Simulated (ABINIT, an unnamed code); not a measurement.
**AlHO2 (Pnnm): G0W0 with ABINIT, start to end**

Wanted: ground state, empty states, screening and self-energy for AlHO2 (Pnnm).

Calculated with ABINIT 10.8.3; LDA and many-body steps on it, plane waves.

**1. Set-up**

The structure is orthorhombic, space group Pnnm (No. 58). Conventional cell: a = 4.186 Å, b = 4.734 Å, c = 2.863 Å, α = 90.00°, β = 90.00°, γ = 90.00°. Nearest to Al lie 6 O at 1.93 to 1.96 Å. Nearest to H lie 2 O at 1.21 Å. O has 1 H at 1.21 Å and 3 Al at 1.93 to 1.96 Å nearest. Farther neighbours and most contacts between anions are not listed.

The cell and positions are those that the Materials Project relaxed with its own functionals (PBE, PBE+U or r2SCAN), kept fixed.

**2. Ground state**

This step: ABINIT 10.8.3; DFT, LDA, plane waves, norm-conserving pseudopotentials.

The ground-state density comes first.

File run.abi:

```
acell 3*1.0 Angstrom
rprim 
  4.186247000000 0.000000000000 0.000000000000
  0.000000000000 4.734166000000 0.000000000000
  0.000000000000 0.000000000000 2.862746000000
ntypat 3
znucl 13 1 8
natom 8
typat 1 1 2 2 3 3 3 3
xred 
  0.500000000000 0.500000000000 0.500000000000
  0.000000000000 -0.000000000000 0.000000000000
  0.500000000000 -0.000000000000 0.500000000000
  0.000000000000 0.500000000000 0.000000000000
  0.739083000000 0.145168000000 0.500000000000
  0.260917000000 0.854832000000 0.500000000000
  0.760917000000 0.645168000000 0.000000000000
  0.239083000000 0.354832000000 0.000000000000
pp_dirpath "pseudos"
pseudos "Al.upf, H.upf, O.upf"
ecut 36
ngkpt 6 4 8
nshiftk 1
shiftk 0 0 0
kptopt 1
chksymbreak 0
nband 24
occopt 1
tolvrs 1e-10
nstep 60
prtwf 0
optforces 0
optstress 0
indata_prefix "in"
outdata_prefix "out"
tmpdata_prefix "tmp"
```

The run is started by

```console
$ OMP_NUM_THREADS=1 mpirun -n 4 abinit run.abi > log
```

Numbers of over 12 decimals in the logs are rounded to 6 here.

Output:

```text
.Version 10.8.3 of ABINIT. v10.8.2 released Aug 2026.

 Symmetries : space group Pn n m (# 58); Bravais oP (primitive ortho.)
================================================================================
 Values of the parameters that define the memory need of the present run
     intxc =       0    ionmov =       0      iscf =       7    lmnmax =       6
     lnmax =       6     mgfft =      50  mpssoang =       3    mqgrid =    3001
     natom =       8  nloc_mem =       1    nspden =       1   nspinor =       1
    nsppol =       1      nsym =       8    n1xccc =    2501    ntypat =       3
    occopt =       1   xclevel =       1
-    mband =          24        mffmem =           1         mkmem =          15
       mpw =        3974          nfft =       67500          nkpt =          60
================================================================================
  Rough estimation (10% accuracy) of disk space for files :
================================================================================

--------------------------------------------------------------------------------
------------- Echo of variables that govern the present computation ------------
--------------------------------------------------------------------------------
 -outvars: echo values of preprocessed input variables --------
            acell      1.8897261259E+00  1.8897261259E+00  1.8897261259E+00 Bohr

      chksymbreak           0
             ecut      3.60000000E+01 Hartree
-          fftalg         312

              ixc       -1012
              kpt      0.00000000E+00  0.00000000E+00  0.00000000E+00
                       1.66666667E-01  0.00000000E+00  0.00000000E+00
                       3.33333333E-01  0.00000000E+00  0.00000000E+00
                       5.00000000E-01  0.00000000E+00  0.00000000E+00
                       0.00000000E+00  2.50000000E-01  0.00000000E+00
                       1.66666667E-01  2.50000000E-01  0.00000000E+00
                       3.33333333E-01  2.50000000E-01  0.00000000E+00
                       5.00000000E-01  2.50000000E-01  0.00000000E+00
                       0.00000000E+00  5.00000000E-01  0.00000000E+00
   [... 39 further rows ...]
                       0.00000000E+00  0.00000000E+00  5.00000000E-01
                       1.66666667E-01  0.00000000E+00  5.00000000E-01
                       outvar_i_n : Printing only first  50 k-points.
         kptrlatt        6    0    0      0    4    0      0    0    8
          kptrlen      3.57851087E+01
P           mkmem          15
            natom           8
            nband          24
            ngfft          45      50      30
             nkpt          60
            nstep          60
             nsym           8
           ntypat           3
              occ      2.000000  2.000000  2.000000  2.000000  2.000000  2.000000
                       2.000000  2.000000  2.000000  2.000000  2.000000  2.000000
                       2.000000  2.000000  2.000000  2.000000  0.000000  0.000000
                       0.000000  0.000000  0.000000  0.000000  0.000000  0.000000
        optforces           0
        optstress           0
            prtwf           0
            rprim      4.1862470000E+00  0.0000000000E+00  0.0000000000E+00
[...]
spgroup          58

           tolvrs      1.00000000E-10

             xred      5.0000000000E-01  5.0000000000E-01  5.0000000000E-01
[...]
znucl       13.00000    1.00000    8.00000

================================================================================

 chkinp: Checking input parameters for consistency.

================================================================================
== DATASET  1 ==================================================================
-   mpi_nproc: 4, omp_nthreads: 1 (-1 if OMP is not activated)

--- !DatasetInfo
iteration_state: {dtset: 1, }
dimensions: {natom: 8, nkpt: 60, mband: 24, nsppol: 1, nspinor: 1, nspden: 1, mpw: 3974, }
cutoff_energies: {ecut:  36.0, pawecutdg:  -1.0, }
electrons: {nelect:   3.20000000E+01, charge:   0.00000000E+00, occopt:   1.00000000E+00, tsmear:   1.00000000E-02, }

 Real(R)+Recip(G) space primitive vectors, cartesian coordinates (Bohr,Bohr^-1):
 R(1)=  7.9108603  0.0000000  0.0000000  G(1)=  0.1264085  0.0000000  0.0000000
 R(2)=  0.0000000  8.9462772  0.0000000  G(2)=  0.0000000  0.1117783  0.0000000
 R(3)=  0.0000000  0.0000000  5.4098059  G(3)=  0.0000000  0.0000000  0.1848495
 Unit cell volume ucvol=  3.8286684E+02 bohr^3
 Angles (23,13,12)=  9.00000000E+01  9.00000000E+01  9.00000000E+01 degrees

 getcut: wavevector=  0.0000  0.0000  0.0000  ngfft=  45  50  30
         ecut(hartree)=     36.000   => boxcut(ratio)=   2.05316

--- Pseudopotential description ------------------------------------------------
- Al Generated using ONCVPSP code by D. R. Hamann
- 13.00000   3.00000  180309                  znucl, zion, pspdat
12 -1012 2 -1 1854                            pspcod,pspxc,lmax,lloc,mmax
     nproj     2     2     2
  pspatm : epsatm=    0.57439143
         --- l  ekb(1:nproj) -->
[...]
pspatm: atomic psp has been read  and splines computed

- H Generated using ONCVPSP code by D. R. Hamann
-  1.00000   1.00000  180309                  znucl, zion, pspdat
12 -1012 1 -1 1180                            pspcod,pspxc,lmax,lloc,mmax
     nproj     2     1     0
  pspatm : epsatm=    0.35439867
         --- l  ekb(1:nproj) -->
[...]
1   -0.275071
 pspatm: atomic psp has been read  and splines computed

- O Generated using ONCVPSP code by D. R. Hamann
-  8.00000   6.00000  201201                  znucl, zion, pspdat
12 -1012 2 -1 926                             pspcod,pspxc,lmax,lloc,mmax
     nproj     2     2     1
  pspatm : epsatm=    6.27558587
         --- l  ekb(1:nproj) -->
[...]
2   -1.033686
 pspatm: atomic psp has been read  and splines computed

   8.62717557E+02                                ecore*ucvol(ha*bohr**3)
--------------------------------------------------------------------------------

_setup2: Arith. and geom. avg. npw (full set) are    3949.589    3949.577

================================================================================

--- !BeginCycle
iteration_state: {dtset: 1, }
solver: {iscf: 7, nstep: 60, nline: 4, wfoptalg: 0, }
tolerances: {tolvrs: 1.00E-10, }

     iter   Etot(hartree)      deltaE(h)  residm     vres2
 ETOT  1  -71.968177618588    -7.197E+01 8.469E-02 5.933E+02
 ETOT  2  -72.048009866776    -7.983E-02 2.767E-02 4.975E+02
 ETOT  3  -72.301176683761    -2.532E-01 3.048E-02 2.485E+00
 ETOT  4  -72.302841224830    -1.665E-03 1.441E-02 1.144E-02
 ETOT  5  -72.302847504510    -6.280E-06 8.912E-03 1.114E-04
 ETOT  6  -72.302847546538    -4.203E-08 4.235E-03 6.505E-06
 ETOT  7  -72.302847548460    -1.922E-09 2.196E-03 1.601E-07
 ETOT  8  -72.302847548490    -3.020E-11 1.389E-03 3.456E-09
 ETOT  9  -72.302847548492    -1.791E-12 1.201E-03 6.614E-11

 At SCF step    9       vres2   =  6.61E-11 < tolvrs=  1.00E-10 =>converged.

--- !ResultsGS
iteration_state: {dtset: 1, }
comment   : Summary of ground state results
lattice_vectors:
- [  7.9108603,   0.0000000,   0.0000000, ]
- [  0.0000000,   8.9462772,   0.0000000, ]
- [  0.0000000,   0.0000000,   5.4098059, ]
lattice_lengths: [   7.91086,    8.94628,    5.40981, ]
lattice_angles: [ 90.000,  90.000,  90.000, ] # degrees, (23, 13, 12)
lattice_volume:   3.8286684E+02
convergence: {deltae: -1.791E-12, res2:  6.614E-11, residm:  1.201E-03, diffor:  0.000E+00, }
etotal    :  -7.23028475E+01
entropy   :   0.00000000E+00
fermie    :   1.63308514E-01
cartesian_stress_tensor: null
pressure_GPa: null
xred      :
- [  5.0000E-01,   5.0000E-01,   5.0000E-01, Al]
- [  0.0000E+00,   0.0000E+00,   0.0000E+00, Al]
- [  5.0000E-01,   0.0000E+00,   5.0000E-01,  H]
- [  0.0000E+00,   5.0000E-01,   0.0000E+00,  H]
- [  7.3908E-01,   1.4517E-01,   5.0000E-01,  O]
- [  2.6092E-01,   8.5483E-01,   5.0000E-01,  O]
- [  7.6092E-01,   6.4517E-01,   0.0000E+00,  O]
- [  2.3908E-01,   3.5483E-01,   0.0000E+00,  O]
cartesian_forces: null
force_length_stats: {min: null, max: null, mean: null, }

 Integrated electronic density in atomic spheres:
 ------------------------------------------------
 Atom  Sphere_radius  Integrated_density
[...]
================================================================================

 ----iterations are completed or convergence reached----

 Mean square residual over all n,k,spin=   65.016E-07; max=  12.009E-04
 reduced coordinates (array xred) for    8 atoms
[...]
0.000000000000      0.500000000000      0.000000000000
       0.739083000000      0.145168000000      0.500000000000
       0.260917000000      0.854832000000      0.500000000000
       0.760917000000      0.645168000000      0.000000000000
       0.239083000000      0.354832000000      0.000000000000
 rms dE/dt=  0.0000E+00; max dE/dt=  0.0000E+00; dE/dt below (all hartree)
    1       0.000000000000      0.000000000000      0.000000000000
    2       0.000000000000      0.000000000000      0.000000000000
    3       0.000000000000      0.000000000000      0.000000000000
    4       0.000000000000      0.000000000000      0.000000000000
    5       0.000000000000      0.000000000000      0.000000000000
    6       0.000000000000      0.000000000000      0.000000000000
    7       0.000000000000      0.000000000000      0.000000000000
    8       0.000000000000      0.000000000000      0.000000000000

 cartesian coordinates (angstrom) at end:
    1      2.093123     2.367083     1.431373
    2      0.000000     0.000000     0.000000
    3      2.093123     0.000000     1.431373
    4      0.000000     2.367083     0.000000
    5      3.093984     0.687249     1.431373
    6      1.092263     4.046917     1.431373
    7      3.185387     3.054332     0.000000
    8      1.000860     1.679834     0.000000
 length scales=  1.889726125908  1.889726125908  1.889726125908 bohr
              =  1.000000000000  1.000000000000  1.000000000000 angstroms
 prteigrs : about to open file out_EIG
 Fermi (or HOMO) energy (hartree) =   0.16331   Average Vxc (hartree)=  -0.43206
 Eigenvalues (hartree) for nkpt=  60  k points:
 kpt#   1, nband= 24, wtk=  0.00521, kpt=  0.0000  0.0000  0.0000 (reduced coord)
  -0.54961   -0.46338   -0.43875   -0.43371   -0.11796   -0.04999   -0.01565   -0.00662
   0.04952    0.06651    0.10013    0.12553    0.12886    0.14091    0.16160    0.16331
   0.38013    0.48439    0.49368    0.54991    0.60157    0.64942    0.68342    0.70112
 prteigrs : prtvol=0 or 1, do not print more k-points.

--- !EnergyTerms
iteration_state     : {dtset: 1, }
comment             : Components of total free energy in Hartree
kinetic             :  4.80413948943727E+01
hartree             :  1.74592268591354E+01
xc                  : -1.97552630503256E+01
Ewald energy        : -5.69298611541875E+01
psp_core            :  2.25330970217483E+00
local_psp           : -5.29116841752366E+01
non_local_psp       : -1.04599706244251E+01
total_energy        : -7.23028475484919E+01
total_energy_eV     : -1.96746071132629E+03
band_energy         : -2.57016528886809E+00

== END DATASET(S) ==============================================================
================================================================================

 -outvars: echo values of variables after computation  --------
           etotal     -7.2302847548E+01
            nband          24
             nkpt          60
          spgroup          58
 [... the other variables as echoed above ...]

 Calculation completed.
```

Run time: 87 s. Hardware: 4 MPI ranks of Arm Neoverse N1, shared host; peak memory 0.37 GiB.

Numbers from this step:

```
total energy               : -1967.4607 eV
gap                        : 5.900 eV
k of the valence top       : 0, 0, 0
k of the conduction bottom : 0, 0, 0
least direct gap           : 5.900 eV
```

The gap is direct, at Γ.

(Part 1 of 3 ends here.)

[Paths, hosts, dates, memory and timing lines, banners, echoed tables and standing remarks are left out of the program output.]

[Logs are printed without paths, hosts, clocks, repeated set-up lines and the standing remarks that a program may print on its own settings, such as how far it seeks lower states.]

[Runs of the session that timed out or met a known fault of the program may be left out.]

[Hosts, paths, dates, database ids (printed as entryN), source tags and the programs' standing remarks are cut or masked in the printed files.]

[G0W0 gaps are taken among the corrected bands and points alone; a level outside them can change the order at an edge.]

[Where the unnamed code stands beside ABINIT at settings called matched, ABINIT's density can come from a denser mesh and the files from another edition; pairs whose starting gaps differed by over 0.03 eV were left out, so agreement reads better than it is.]
